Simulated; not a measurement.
**Collinear magnetic orders of VN2**

A self-consistent run ends on one state, which hangs on the start. Several orders of VN2 are therefore started and their energies compared.

Program: an electronic-structure code. Level of theory: PBEsol with U = 1.92 eV on V d; plane-wave spin-polarised DFT, collinear, default PAW files, self-consistent single point. Results are calculated unless marked as measured.

## 1. Starting point

The structure is tetragonal, space group I4/mcm (No. 140). The conventional cell has a = 4.301 Å, b = 4.301 Å, c = 4.983 Å, α = 90.00°, β = 90.00°, γ = 90.00°. Nearest to V lie 8 N at 2.13 Å. Nearest to N lie 1 N at 1.40 Å and 4 V at 2.13 Å. Farther neighbours and most contacts between anions are not listed.

Structure file:

```xyz
6
Lattice="-2.1507 2.1507 2.4914 2.1507 -2.1507 2.4914 2.1507 2.1507 -2.4914" Properties=species:S:1:pos:R:3 pbc="T T T"
V     0.0000    0.0000    1.2457
V     0.0000    0.0000    3.7370
N     2.6459    0.4951    0.0000
N     1.6556    0.4951    2.4914
N    -0.4951    1.6556    2.4914
N     0.4951    1.6556    0.0000
```

## 2. Order 1, typed as ferro ++

A self-consistent run from these starting moments shows which magnetic state they lead to.

All moments start parallel, the simplest order.

File input.yaml:

```yaml
crystal:
  lattice:
    - [-2.15075, 2.15075, 2.49135]
    - [2.15075, -2.15075, 2.49135]
    - [2.15075, 2.15075, -2.49135]
  atoms:
    - { symbol: V, position: [0.25, 0.25, 0.0], spin: 2.0 }
    - { symbol: V, position: [0.75, 0.75, 0.0], spin: 2.0 }
    - { symbol: "N", position: [0.1151, 0.6151, 0.7302] }
    - { symbol: "N", position: [0.6151, 0.8849, 0.5] }
    - { symbol: "N", position: [0.8849, 0.3849, 0.2698] }
    - { symbol: "N", position: [0.3849, 0.1151, 0.5] }
magnetization:
  spin_polarized: true
kpoints:
  mp_grid: { grid: [10, 10, 10] }
hamiltonian:
  xc: pbesol
  hubbard:
    sites: [{ species: V, l: d, u_eff: 1.92 }]
    projectors: ortho-atomic
scf:
  occupations: { method: fermi_dirac, width: 0.02 }
checkpoint:
  write: ground.run
  compress: false
  write_wavefunctions: false
  write_every: 100000
```

Started as:

```sh
$ dft run input.yaml --threads 4 --pin off --max-ram 8192MiB --backend cpu --events-out ev --progress --plain --runs-dir out
```

Numbers of over 12 decimals in the logs are rounded to 6 here.

The program printed:

```text
Engine: dft, aarch64-unknown-linux-gnu
Pseudopotentials: kind: paw
Pseudopotential: V, paw, valence charge 13, recommended cutoff 420 eV (normal), V.paw
Pseudopotential: N, paw, valence charge 5, recommended cutoff 420 eV (normal), N.paw
Functional definition: PBEsol
  exchange = pbesol_x
  correlation = pbesol_c
Crystal: 6 atoms, lattice volume = 46.097 Å³
Basis set: ecut = 420 eV, 873 PW (Γ)
Bands: 31, of which v1, the nominal top of the filled ones, is band 23 counted from 1 (22 counted from 0)
Symmetry: 16 space group operations
Space group: I4/mcm (ITA 140), of the structure as read, at distance tolerance 3.6e-5 Å
Magnetic group: BNS 140.541 (UNI 1201), of the structure as read, at distance tolerance 3.6e-5 Å
k-points: 102 of 1000
Non-local potential: V, projectors of the file, l = 0: 3, l = 1: 2, l = 2: 3, l = 3: 1
Non-local potential: N, projectors of the file, l = 0: 2, l = 1: 2, l = 2: 1
PAW form: soft (Blöchl's): semilocal exchange-correlation on the pseudo side does not see the compensation charge
PAW frozen core: V, regenerated for the run's functional, and the local potential with it (the file was generated under x = pbe(κ = 0.804, μ = 0.219515), c = pbe(β = 0.066725))
PAW frozen core: N, regenerated for the run's functional, and the local potential with it (the file was generated under x = pbe(κ = 0.804, μ = 0.219515), c = pbe(β = 0.066725))
PAW one-centre angular grid: V, 590 points (default); XC on 64 Gauss nodes
PAW one-centre angular grid: N, 110 points (default); XC on 64 Gauss nodes
Initial density: superposition of atomic densities (chi_scale 0.1, normalization cell, long waves kept (reshape's long-wave potential 0.00 eV rms))
Starting moments: Σ|m| = 4 μB on 2 of 6 sites
Initial wavefunctions: pseudopotential atomic-orbital guess
Functional: x = pbesol(κ = 0.804, μ = 0.123457), c = pbesol(β = 0.046)
SCF iter   1: F=—  HF=-7283.400206 eV  |F-HF|=—  |Δ(HF+E_count)|=         —  Δρ=9.27e-2 (↑5.94e-2 ↓9.27e-2)  dr2=5.76e0  dr2_m=1.46e0  M=1.612 μB ∫|m|=2.938 μB  β_m=0.30  ethr=3.10e-3  ⟨swp⟩=6.1  Hψ=23269  notcnv=0
preconditioner: auto → Kerker (q_TF=auto, 2.727 Å⁻¹)  [metal: Δε(μ)=0.012 eV  Ē_g=9.506 eV  σ=0.020 eV  W_gap=0.14  n_scr=14 (ndim 8)  ℏωp=30.0 eV  f_vac=0.000  D(μ)=2.31/eV (n_scr^D=18)]
spin=Collinear: Kerker preconditioning applied to the charge; magnetization (m = ρ↑ − ρ↓) channel mixes plain (no charge-response kernel on spin).
SCF iter   2: F=—  HF=-7283.163227 eV  |F-HF|=—  |Δ(HF+E_count)|=   2.37e-1  Δρ=6.37e-2 (↑6.32e-2 ↓6.37e-2)  dr2=1.60e0  dr2_m=1.25e0  M=1.295 μB ∫|m|=2.487 μB  β_m=0.30  ethr=3.10e-3  ⟨swp⟩=2.1  Hψ=9502  notcnv=0  defer=416
SCF iter   3: F=—  HF=-7283.128827 eV  |F-HF|=—  |Δ(HF+E_count)|=   3.44e-2  Δρ=4.76e-2 (↑4.76e-2 ↓4.76e-2)  dr2=7.14e-1  dr2_m=7.71e-1  M=1.203 μB ∫|m|=2.297 μB  β_m=0.30  ethr=3.10e-3  ⟨swp⟩=2.0  Hψ=7194  notcnv=0  defer=419
SCF iter   4: F=—  HF=-7283.053041 eV  |F-HF|=—  |Δ(HF+E_count)|=   7.58e-2  Δρ=3.44e-2 (↑3.44e-2 ↓3.34e-2)  dr2=2.82e-2  dr2_m=4.70e-1  M=1.145 μB ∫|m|=2.140 μB  β_m=0.30  ethr=1.55e-3  ⟨swp⟩=2.1  Hψ=10115  notcnv=0  defer=416
SCF iter   5: F=—  HF=-7283.152237 eV  |F-HF|=—  |Δ(HF+E_count)|=   9.92e-2  Δρ=2.97e-2 (↑2.97e-2 ↓2.66e-2)  dr2=1.49e-2  dr2_m=3.30e-1  M=1.046 μB ∫|m|=1.963 μB  β_m=0.30  ethr=6.13e-5  ⟨swp⟩=2.1  Hψ=9173  notcnv=0  defer=442
SCF iter   6: F=—  HF=-7283.220936 eV  |F-HF|=—  |Δ(HF+E_count)|=   6.87e-2  Δρ=2.49e-2 (↑2.49e-2 ↓2.42e-2)  dr2=2.62e-3  dr2_m=2.53e-1  M=0.918 μB ∫|m|=1.784 μB  β_m=0.30  ethr=3.24e-5  ⟨swp⟩=2.2  Hψ=9879  notcnv=0  defer=442
SCF iter   7: F=—  HF=-7283.272555 eV  |F-HF|=—  |Δ(HF+E_count)|=   5.16e-2  Δρ=2.06e-2 (↑2.02e-2 ↓2.06e-2)  dr2=2.37e-4  dr2_m=1.76e-1  M=0.852 μB ∫|m|=1.652 μB  β_m=0.30  ethr=5.69e-6  ⟨swp⟩=2.0  Hψ=11769  notcnv=0  defer=442
SCF iter   8: F=—  HF=-7283.310007 eV  |F-HF|=—  |Δ(HF+E_count)|=   3.75e-2  Δρ=1.81e-2 (↑1.81e-2 ↓1.76e-2)  dr2=5.70e-4  dr2_m=1.35e-1  M=0.775 μB ∫|m|=1.514 μB  β_m=0.30  ethr=5.15e-7  ⟨swp⟩=2.1  Hψ=11808  notcnv=0  defer=442
SCF iter   9: F=—  HF=-7283.338244 eV  |F-HF|=—  |Δ(HF+E_count)|=   2.82e-2  Δρ=1.50e-2 (↑1.48e-2 ↓1.50e-2)  dr2=1.45e-4  dr2_m=9.37e-2  M=0.737 μB ∫|m|=1.411 μB  β_m=0.30  ethr=5.15e-7  ⟨swp⟩=2.4  Hψ=11843  notcnv=0  defer=441
SCF iter  10: F=—  HF=-7283.358279 eV  |F-HF|=—  |Δ(HF+E_count)|=   2.00e-2  Δρ=1.31e-2 (↑1.31e-2 ↓1.23e-2)  dr2=6.72e-4  dr2_m=6.76e-2  M=0.706 μB ∫|m|=1.316 μB  β_m=0.30  ethr=3.15e-7  ⟨swp⟩=2.3  Hψ=11876  notcnv=0  defer=439
[...]
spin-set hold released at iteration 10 (site moments contracting): the magnetisation degrees of freedom join the quasi-Newton model from the next iteration; the mixer history was flushed
[...]
SCF 1 converged in 21 iterations: F = -7283.459755 eV  dr2 = 1.11e-11
  greatest PAW one-centre occupation: 1.000 electrons in one spin orbital (limit 2), on the V atom at site 1 (counted from 0), in its partial waves of l = 0
Symmetry: 8 space group operations
k-points: 102 of 1000 (time reversal used)
Initial density: read from a saved state, or passed on in memory by an earlier SCF of this step, an earlier step, the calling program or the single point that the run made first
Starting moments: Σ|m| = 4 μB on 2 of 6 sites; this step starts from the density that it was given
Initial wavefunctions: those read from a saved state, or passed on in memory by an earlier step or the calling program
[...]
SCF iter   1: F=—  HF=-7283.459755 eV  |F-HF|=—  |Δ(HF+E_count)|=         —  Δρ=3.37e-7 (↑2.36e-7 ↓3.37e-7)  dr2=1.10e-11  dr2_m=2.83e-11  M=-0.000 μB ∫|m|=0.000 μB  ethr=1.00e-12  ⟨swp⟩=1.0  Hψ=35639  notcnv=0
preconditioner: auto → Kerker (q_TF=auto, 2.727 Å⁻¹)  [metal: Δε(μ)=0.017 eV  Ē_g=9.809 eV  σ=0.020 eV  W_gap=0.21  n_scr=14 (ndim 8)  ℏωp=30.0 eV  f_vac=0.000  D(μ)=1.11/eV (n_scr^D=12)]
spin=Collinear: Kerker preconditioning applied to the charge; magnetization (m = ρ↑ − ρ↓) channel mixes plain (no charge-response kernel on spin).
SCF iter   2: F=—  HF=-7283.572505 eV  |F-HF|=—  |Δ(HF+E_count)|=   1.13e-1  Δρ=2.40e-3 (↑2.40e-3 ↓2.35e-3)  dr2=2.28e-4  dr2_m=2.29e-3  M=0.000 μB ∫|m|=1.429 μB  ethr=2.17e-6  ⟨swp⟩=1.0  Hψ=33822  notcnv=0
SCF iter   3: F=—  HF=-7283.574623 eV  |F-HF|=—  |Δ(HF+E_count)|=   2.12e-3  Δρ=7.43e-4 (↑7.43e-4 ↓7.43e-4)  dr2=4.75e-4  dr2_m=1.04e-4  M=0.000 μB ∫|m|=1.520 μB  ethr=2.17e-6  ⟨swp⟩=1.0  Hψ=19314  notcnv=0
SCF iter   4: F=—  HF=-7283.574671 eV  |F-HF|=—  |Δ(HF+E_count)|=   4.74e-5  Δρ=9.01e-5 (↑9.01e-5 ↓9.00e-5)  dr2=1.50e-5  dr2_m=3.25e-7  M=-0.000 μB ∫|m|=1.546 μB  ethr=1.68e-6  ⟨swp⟩=1.0  Hψ=14631  notcnv=0
SCF iter   5: F=—  HF=-7283.574669 eV  |F-HF|=—  |Δ(HF+E_count)|=   1.24e-6  Δρ=8.01e-6 (↑7.82e-6 ↓8.01e-6)  dr2=3.00e-8  dr2_m=1.56e-8  M=-0.000 μB ∫|m|=1.545 μB  ethr=2.17e-10  ⟨swp⟩=2.4  Hψ=18173  notcnv=0
SCF iter   6: F=-7283.574669 eV  HF=-7283.574669 eV  |F-HF|=6.77e-10  |Δ(HF+E_count)|=   2.22e-8  Δρ=9.42e-7 (↑9.42e-7 ↓9.41e-7)  dr2=9.30e-10  dr2_m=7.97e-11  M=0.000 μB ∫|m|=1.545 μB  ethr=1.42e-10  ⟨swp⟩=1.0  Hψ=16270  notcnv=0
SCF iter   7: F=-7283.574669 eV  HF=-7283.574669 eV  |F-HF|=6.76e-10  |Δ(HF+E_count)|=  1.09e-11  Δρ=9.47e-7 (↑9.47e-7 ↓9.47e-7)  dr2=9.31e-10  dr2_m=8.30e-11  M=0.000 μB ∫|m|=1.545 μB  ethr=2.02e-12  ⟨swp⟩=1.0  Hψ=20097  notcnv=0
SCF 2 converged in 7 iterations: F = -7283.574669 eV  dr2 = 9.31e-10
  greatest PAW one-centre occupation: 1.000 electrons in one spin orbital (limit 2), on the V atom at site 0 (counted from 0), in its partial waves of l = 0
iter 1 solved again at ethr=2.03e-12 eV; its pass at ethr=3.10e-3 eV (dr2=9.35e-10 eV) is discarded
SCF iter   1: F=—  HF=-7283.574669 eV  |F-HF|=—  |Δ(HF+E_count)|=         —  Δρ=9.48e-7 (↑9.48e-7 ↓9.48e-7)  dr2=9.34e-10  dr2_m=8.29e-11  M=0.000 μB ∫|m|=1.545 μB  β_m=0.30  ethr=2.03e-12  ⟨swp⟩=2.2  Hψ=32860  notcnv=0
preconditioner: auto → none  [insulator: Δε(μ)=0.110 eV  Ē_g=9.891 eV  σ=0.020 eV  W_gap=0.60  n_scr=14 (ndim 8)  ℏωp=30.0 eV  f_vac=0.000  D(μ)=0.09/eV (n_scr^D=0)  ε∞_Penn≈10.2]
SCF iter   2: F=-7283.574669 eV  HF=-7283.574669 eV  |F-HF|=1.75e-10  |Δ(HF+E_count)|=  2.63e-10  Δρ=5.64e-7 (↑5.64e-7 ↓5.56e-7)  dr2=2.71e-10  dr2_m=5.11e-11  M=-0.000 μB ∫|m|=1.545 μB  ethr=2.03e-12  ⟨swp⟩=3.3  Hψ=13638  notcnv=0
SCF 3 converged in 2 iterations: F = -7283.574669 eV  dr2 = 2.71e-10
WARN: the starting moments were not kept: 1 of 2 ended reversed and 1 kept their direction, counting a site from 0.1 of the cell's largest site moment. The largest reversed, site 1 (counted from 0, in the order of the report's site_moments_mub), started with +2.0 μB and closes at -5.9e-1 μB in its sphere. The net magnetisation is 3.2e-8 μB in size, at most 0.1 of the 4 μB that the starting moments add up to as vector [...]
SCF converged after 2 iterations
Magnetization: -0.0000 μB (23.0000 up, 23.0000 down)
Absolute magnetization: 1.5505 μB (∫|ρ↑−ρ↓|, with the PAW one-centre terms)
Spin contamination: 0.4772 ħ² per cell (⟨S²⟩ above its minimum at these occupations)
Per-site moments (μB) at R_I (Å): [(0.589846, 0.878732), (-0.589846, 0.878732), (-1.6777866956889928e-9, 0.577649), (-1.6777866493475177e-9, 0.577649), (-1.6777866952782347e-9, 0.577649), (-1.6777867030419317e-9, 0.577649)]
Free energy (F): -7283.574669 eV
Harris-Foulkes:  -7283.574669 eV  (|F-HF|=1.75e-10)
Internal energy: -7283.574526 eV  (E = F + TS)
E sigma→0 (E₀):  -7283.574598 eV
Entropy (-TS):   -0.000144 eV (-0.024 meV/atom)
Fermi energy:    16.900142 eV
--- Per-component energies (eV) ---
  E_band       = -185.298523
  E_kinetic    = 1197.432236
  E_local      = -2200.752520  (includes V_loc(G=0)·N_el)
  E_nonlocal   = 89.848365
  E_hartree    = 914.497320
  E_xc         = -498.788077
  E_vxc        = -636.208865  (∫ρ·V_xc dr)
  E_hubbard    = 3.949948  (on-site DFT+U / exact-exchange correction)
  E_vhub       = 0.970207  (the Hubbard potential's part of the band-sum identity)
  E_paw        = -2659.015062  (= ΣΔE_a)
  E_vpaw       = -465.584331  (= ΣTr[D̂ρ^β])
  E_aug_tail   = 0.000823  (compensation charges beyond the density's cutoff)
  E_ewald      = -4131.159312
  E_core_change = 0.411753  (= ΣΔE_core)
  E_smearing   = -0.000144  (= −TS)
  E_closure    = 0.000000  (closes the sum)
  Σ components = -7283.574669   (vs F -7283.574669, Δ=0.00e0)
--- Band table (eV; the first three rows and the last of 204) ---
  k-point 0 ↑: bands = [... 19 lower, 13.9591, 14.6454, 14.6454, 14.6541, 18.1256, 18.3550, 18.3550, 18.8737, ... 4 higher]
  k-point 1 ↑: bands = [... 19 lower, 13.9170, 14.3981, 14.6571, 14.7840, 18.0525, 18.3292, 18.3575, 18.7768, ... 4 higher]
  k-point 2 ↑: bands = [... 19 lower, 13.5195, 14.1862, 14.6923, 15.0448, 17.9618, 18.0686, 18.4317, 18.6640, ... 4 higher]
  k-point 101 ↓: bands = [... 19 lower, 15.2490, 15.2490, 16.6851, 16.9223, 17.0329, 17.4676, 17.6296, 19.3463, ... 4 higher]
Occupation matrices written to <dir>
```

Elapsed: 49 s, on 4 threads of Arm Neoverse V1, shared host; peak memory 1.1 GiB.

Site moment by atom:

```
atom  site moment (μB)
  V1             0.590
  V2            -0.590
  N3             0.000
  N4             0.000
  N5             0.000
  N6             0.000
```

The run ends antiferromagnetic, with moments up to 0.590 μB; some typed moments turned over.

## 3. Order 2, typed as antiferro +−

Now an order with opposed moments, at the same cutoff and smearing.

To compare like with like, the orbital state of the lowest run so far is carried over.

File input.yaml:

```yaml
crystal:
  lattice:
    - [-2.15075, 2.15075, 2.49135]
    - [2.15075, -2.15075, 2.49135]
    - [2.15075, 2.15075, -2.49135]
  atoms:
    - { symbol: V, position: [0.25, 0.25, 0.0], spin: 2.0 }
    - { symbol: V, position: [0.75, 0.75, 0.0], spin: -2.0 }
    - { symbol: "N", position: [0.1151, 0.6151, 0.7302] }
    - { symbol: "N", position: [0.6151, 0.8849, 0.5] }
    - { symbol: "N", position: [0.8849, 0.3849, 0.2698] }
    - { symbol: "N", position: [0.3849, 0.1151, 0.5] }
magnetization:
  spin_polarized: true
kpoints:
  mp_grid: { grid: [10, 10, 10] }
hamiltonian:
  xc: pbesol
  hubbard:
    occupation_matrices:
      a0_more:
        matrix:
          - [0.8182, 0.0, 0.0, 0.0, 0.0]
          - [0.0, 0.3168, 0.0, 0.0, 0.0]
          - [0.0, 0.0, 0.3168, 0.0, 0.0]
          - [0.0, 0.0, 0.0, 0.4165, 0.0]
          - [0.0, 0.0, 0.0, 0.0, 0.296]
      a0_less:
        matrix:
          - [0.2983, 0.0, 0.0, 0.0, 0.0]
          - [0.0, 0.2866, 0.0, 0.0, 0.0]
          - [0.0, 0.0, 0.2866, 0.0, 0.0]
          - [0.0, 0.0, 0.0, 0.3258, 0.0]
          - [0.0, 0.0, 0.0, 0.0, 0.2477]
      a1_more:
        matrix:
          - [0.8182, 0.0, 0.0, 0.0, 0.0]
          - [0.0, 0.3168, 0.0, 0.0, 0.0]
          - [0.0, 0.0, 0.3168, 0.0, 0.0]
          - [0.0, 0.0, 0.0, 0.4165, 0.0]
          - [0.0, 0.0, 0.0, 0.0, 0.296]
      a1_less:
        matrix:
          - [0.2983, 0.0, 0.0, 0.0, 0.0]
          - [0.0, 0.2866, 0.0, 0.0, 0.0]
          - [0.0, 0.0, 0.2866, 0.0, 0.0]
          - [0.0, 0.0, 0.0, 0.3258, 0.0]
          - [0.0, 0.0, 0.0, 0.0, 0.2477]
    sites:
      - { site: 0, l: d, u_eff: 1.92, starting_ns: [{ spin: up, occupation_matrix: a0_more }, { spin: down, occupation_matrix: a0_less }] }
      - { site: 1, l: d, u_eff: 1.92, starting_ns: [{ spin: up, occupation_matrix: a1_less }, { spin: down, occupation_matrix: a1_more }] }
    projectors: ortho-atomic
scf:
  occupations: { method: fermi_dirac, width: 0.02 }
  lower_state_search: "off"
checkpoint:
  write: ground.run
  compress: false
  write_wavefunctions: false
  write_every: 100000
output:
  write_density: true
  write_potential: true
  elf: true
  volumetric_format: npy
```

The program printed:

```text
[...]
Crystal: 6 atoms, lattice volume = 46.097 Å³
Basis set: ecut = 420 eV, 873 PW (Γ)
Bands: 31, of which v1, the nominal top of the filled ones, is band 23 counted from 1 (22 counted from 0)
Symmetry: 8 space group operations
[...]
k-points: 102 of 1000 (time reversal used)
[...]
Starting moments: Σ|m| = 4 μB on 2 of 6 sites
Starting magnetic order: antiferromagnet; an inversion exchanges its spin sublattices: spin-degenerate at every k-point
[...]
SCF iter   1: F=—  HF=-7284.180935 eV  |F-HF|=—  |Δ(HF+E_count)|=         —  Δρ=8.03e-2 (↑8.03e-2 ↓8.03e-2)  dr2=5.28e0  dr2_m=1.61e0  M=-0.000 μB ∫|m|=2.417 μB  β_m=0.30  ethr=3.10e-3  ⟨swp⟩=5.6  Hψ=22324  notcnv=0
[...]
SCF iter  17: F=-7283.574669 eV  HF=-7283.574669 eV  |F-HF|=3.71e-9  |Δ(HF+E_count)|=  8.95e-10  Δρ=1.70e-6 (↑1.50e-6 ↓1.70e-6)  dr2=4.40e-9  dr2_m=2.12e-10  M=0.000 μB ∫|m|=1.545 μB  ethr=2.17e-10  ⟨swp⟩=7.1  Hψ=16171  notcnv=0
SCF 1 converged in 17 iterations: F = -7283.574669 eV  dr2 = 4.40e-9
[...]
SCF converged after 17 iterations
Magnetization: 0.0000 μB (23.0000 up, 23.0000 down)
Absolute magnetization: 1.5505 μB (∫|ρ↑−ρ↓|, with the PAW one-centre terms)
[...]
Per-site moments (μB) at R_I (Å): [(0.589851, 0.878732), (-0.589849, 0.878732), (-4.0556982717099904e-8, 0.577649), (-4.0556982763809516e-8, 0.577649), (-4.05569826996308e-8, 0.577649), (-4.055698281859075e-8, 0.577649)]
Free energy (F): -7283.574669 eV
[...]
Internal energy: -7283.574526 eV  (E = F + TS)
E sigma→0 (E₀):  -7283.574598 eV
Entropy (-TS):   -0.000144 eV (-0.024 meV/atom)
Fermi energy:    16.900134 eV
[...]
--- Specified on-site occupations, and those of the state reported ---
  electrons in the specified blocks: 7.2186 specified, 7.2184 found
  site 1 (l=d) ↓: largest change of an orbital's occupation 0.0000; electrons 2.1643 specified, 2.1642 found; spectral distance 0.0000
  site 1 (l=d) ↑: largest change of an orbital's occupation 0.0000; electrons 1.4450 specified, 1.4450 found; spectral distance 0.0001
[...]
--- Band table (eV; the first three rows and the last of 204) ---
  k-point 0 ↑: bands = [... 19 lower, 13.9591, 14.6454, 14.6454, 14.6541, 18.1255, 18.3550, 18.3550, 18.8737, ... 4 higher]
  k-point 1 ↑: bands = [... 19 lower, 13.9170, 14.3981, 14.6571, 14.7840, 18.0524, 18.3292, 18.3575, 18.7768, ... 4 higher]
  k-point 2 ↑: bands = [... 19 lower, 13.5195, 14.1862, 14.6923, 15.0448, 17.9617, 18.0686, 18.4317, 18.6640, ... 4 higher]
  k-point 101 ↓: bands = [... 19 lower, 15.2490, 15.2490, 16.6851, 16.9224, 17.0329, 17.4675, 17.6295, 19.3463, ... 4 higher]
Occupation matrices written to <dir>
```

The job ended after 17 s (4 threads; peak memory 0.62 GiB; 66 s of CPU time).

Site moment by atom:

```
atom  site moment (μB)
  V1             0.590
  V2            -0.590
  N3             0.000
  N4             0.000
  N5             0.000
  N6             0.000
```

The run ends antiferromagnetic, with moments up to 0.590 μB.

Spin density in the ab plane of the conventional cell at fractional z = 0.000, with atoms of N within 0.2 Å of it.

Ten even steps from '0' (-1.55 × 1e-3 e/Å³) to '9' (1.55 × 1e-3 e/Å³), each cell a mean:
```
45456244445454
45445475444545
54444435555444
55545544555544
55445555444670
44445445545097
45444554555505
42955455455554
90255545454444
49345455544454
44544544644554
45544553545544
44544554443455
54454455565444
```
Columns run along a (4.3 Å), rows up along b (4.3 Å), edges of the conventional cell, whose origin can differ from the input's. Atoms in or near the plane, at fractional coordinates: N at (0.62, 0.12), N at (0.88, 0.62), N at (0.38, 0.88), N at (0.12, 0.38).

Valence density in the ab plane of the conventional cell at fractional z = 0.000, with atoms of N within 0.2 Å of it. It is the smooth field of the valence electrons, not physical close to the nuclei.

Ten even steps from '0' (0.2 e/Å³) to '9' (3.6 e/Å³), each cell a mean:
```
00027875210000
00038984100000
00015872000011
20001321001355
30000000002698
41000000003898
54320000002466
68851000000123
69951000000002
48630001110001
23210003542000
00000016984100
00000126995100
00012456663100
```
Columns run along a (4.3 Å), rows up along b (4.3 Å), edges of the conventional cell, whose origin can differ from the input's. Atoms in or near the plane, at fractional coordinates: N at (0.62, 0.12), N at (0.88, 0.62), N at (0.38, 0.88), N at (0.12, 0.38).

ELF in the ab plane of the conventional cell at fractional z = 0.000, with atoms of N within 0.2 Å of it. It is the smooth field of the valence electrons, not physical close to the nuclei.

Ten even steps from '0' (0.11) to '9' (0.81), each cell a mean:
```
11598359765311
11597137410123
51267788301588
82026997215789
83002553148735
86321111159713
98885111149967
73598311114668
61388212320026
97775137863006
99851059987304
45410167448621
11123476149831
11378799679721
```
Columns run along a (4.3 Å), rows up along b (4.3 Å), edges of the conventional cell, whose origin can differ from the input's. Atoms in or near the plane, at fractional coordinates: N at (0.62, 0.12), N at (0.88, 0.62), N at (0.38, 0.88), N at (0.12, 0.38).

(Continued in part 2 of 2.)

[Logs and program files are shortened in this print: banners, set-up blocks, solver, clock and traceback lines can be left out without a mark of their own.]

[Logs are printed without paths, hosts, clocks, repeated set-up lines and the standing remarks that a program may print on its own settings, such as how far it seeks lower states.]

[Hosts, paths, dates, database ids (printed as entryN), source tags and the programs' standing remarks are cut or masked in the printed files.]

[Where a cell is said to come from a database of computed structures, the database is the Materials Project.]
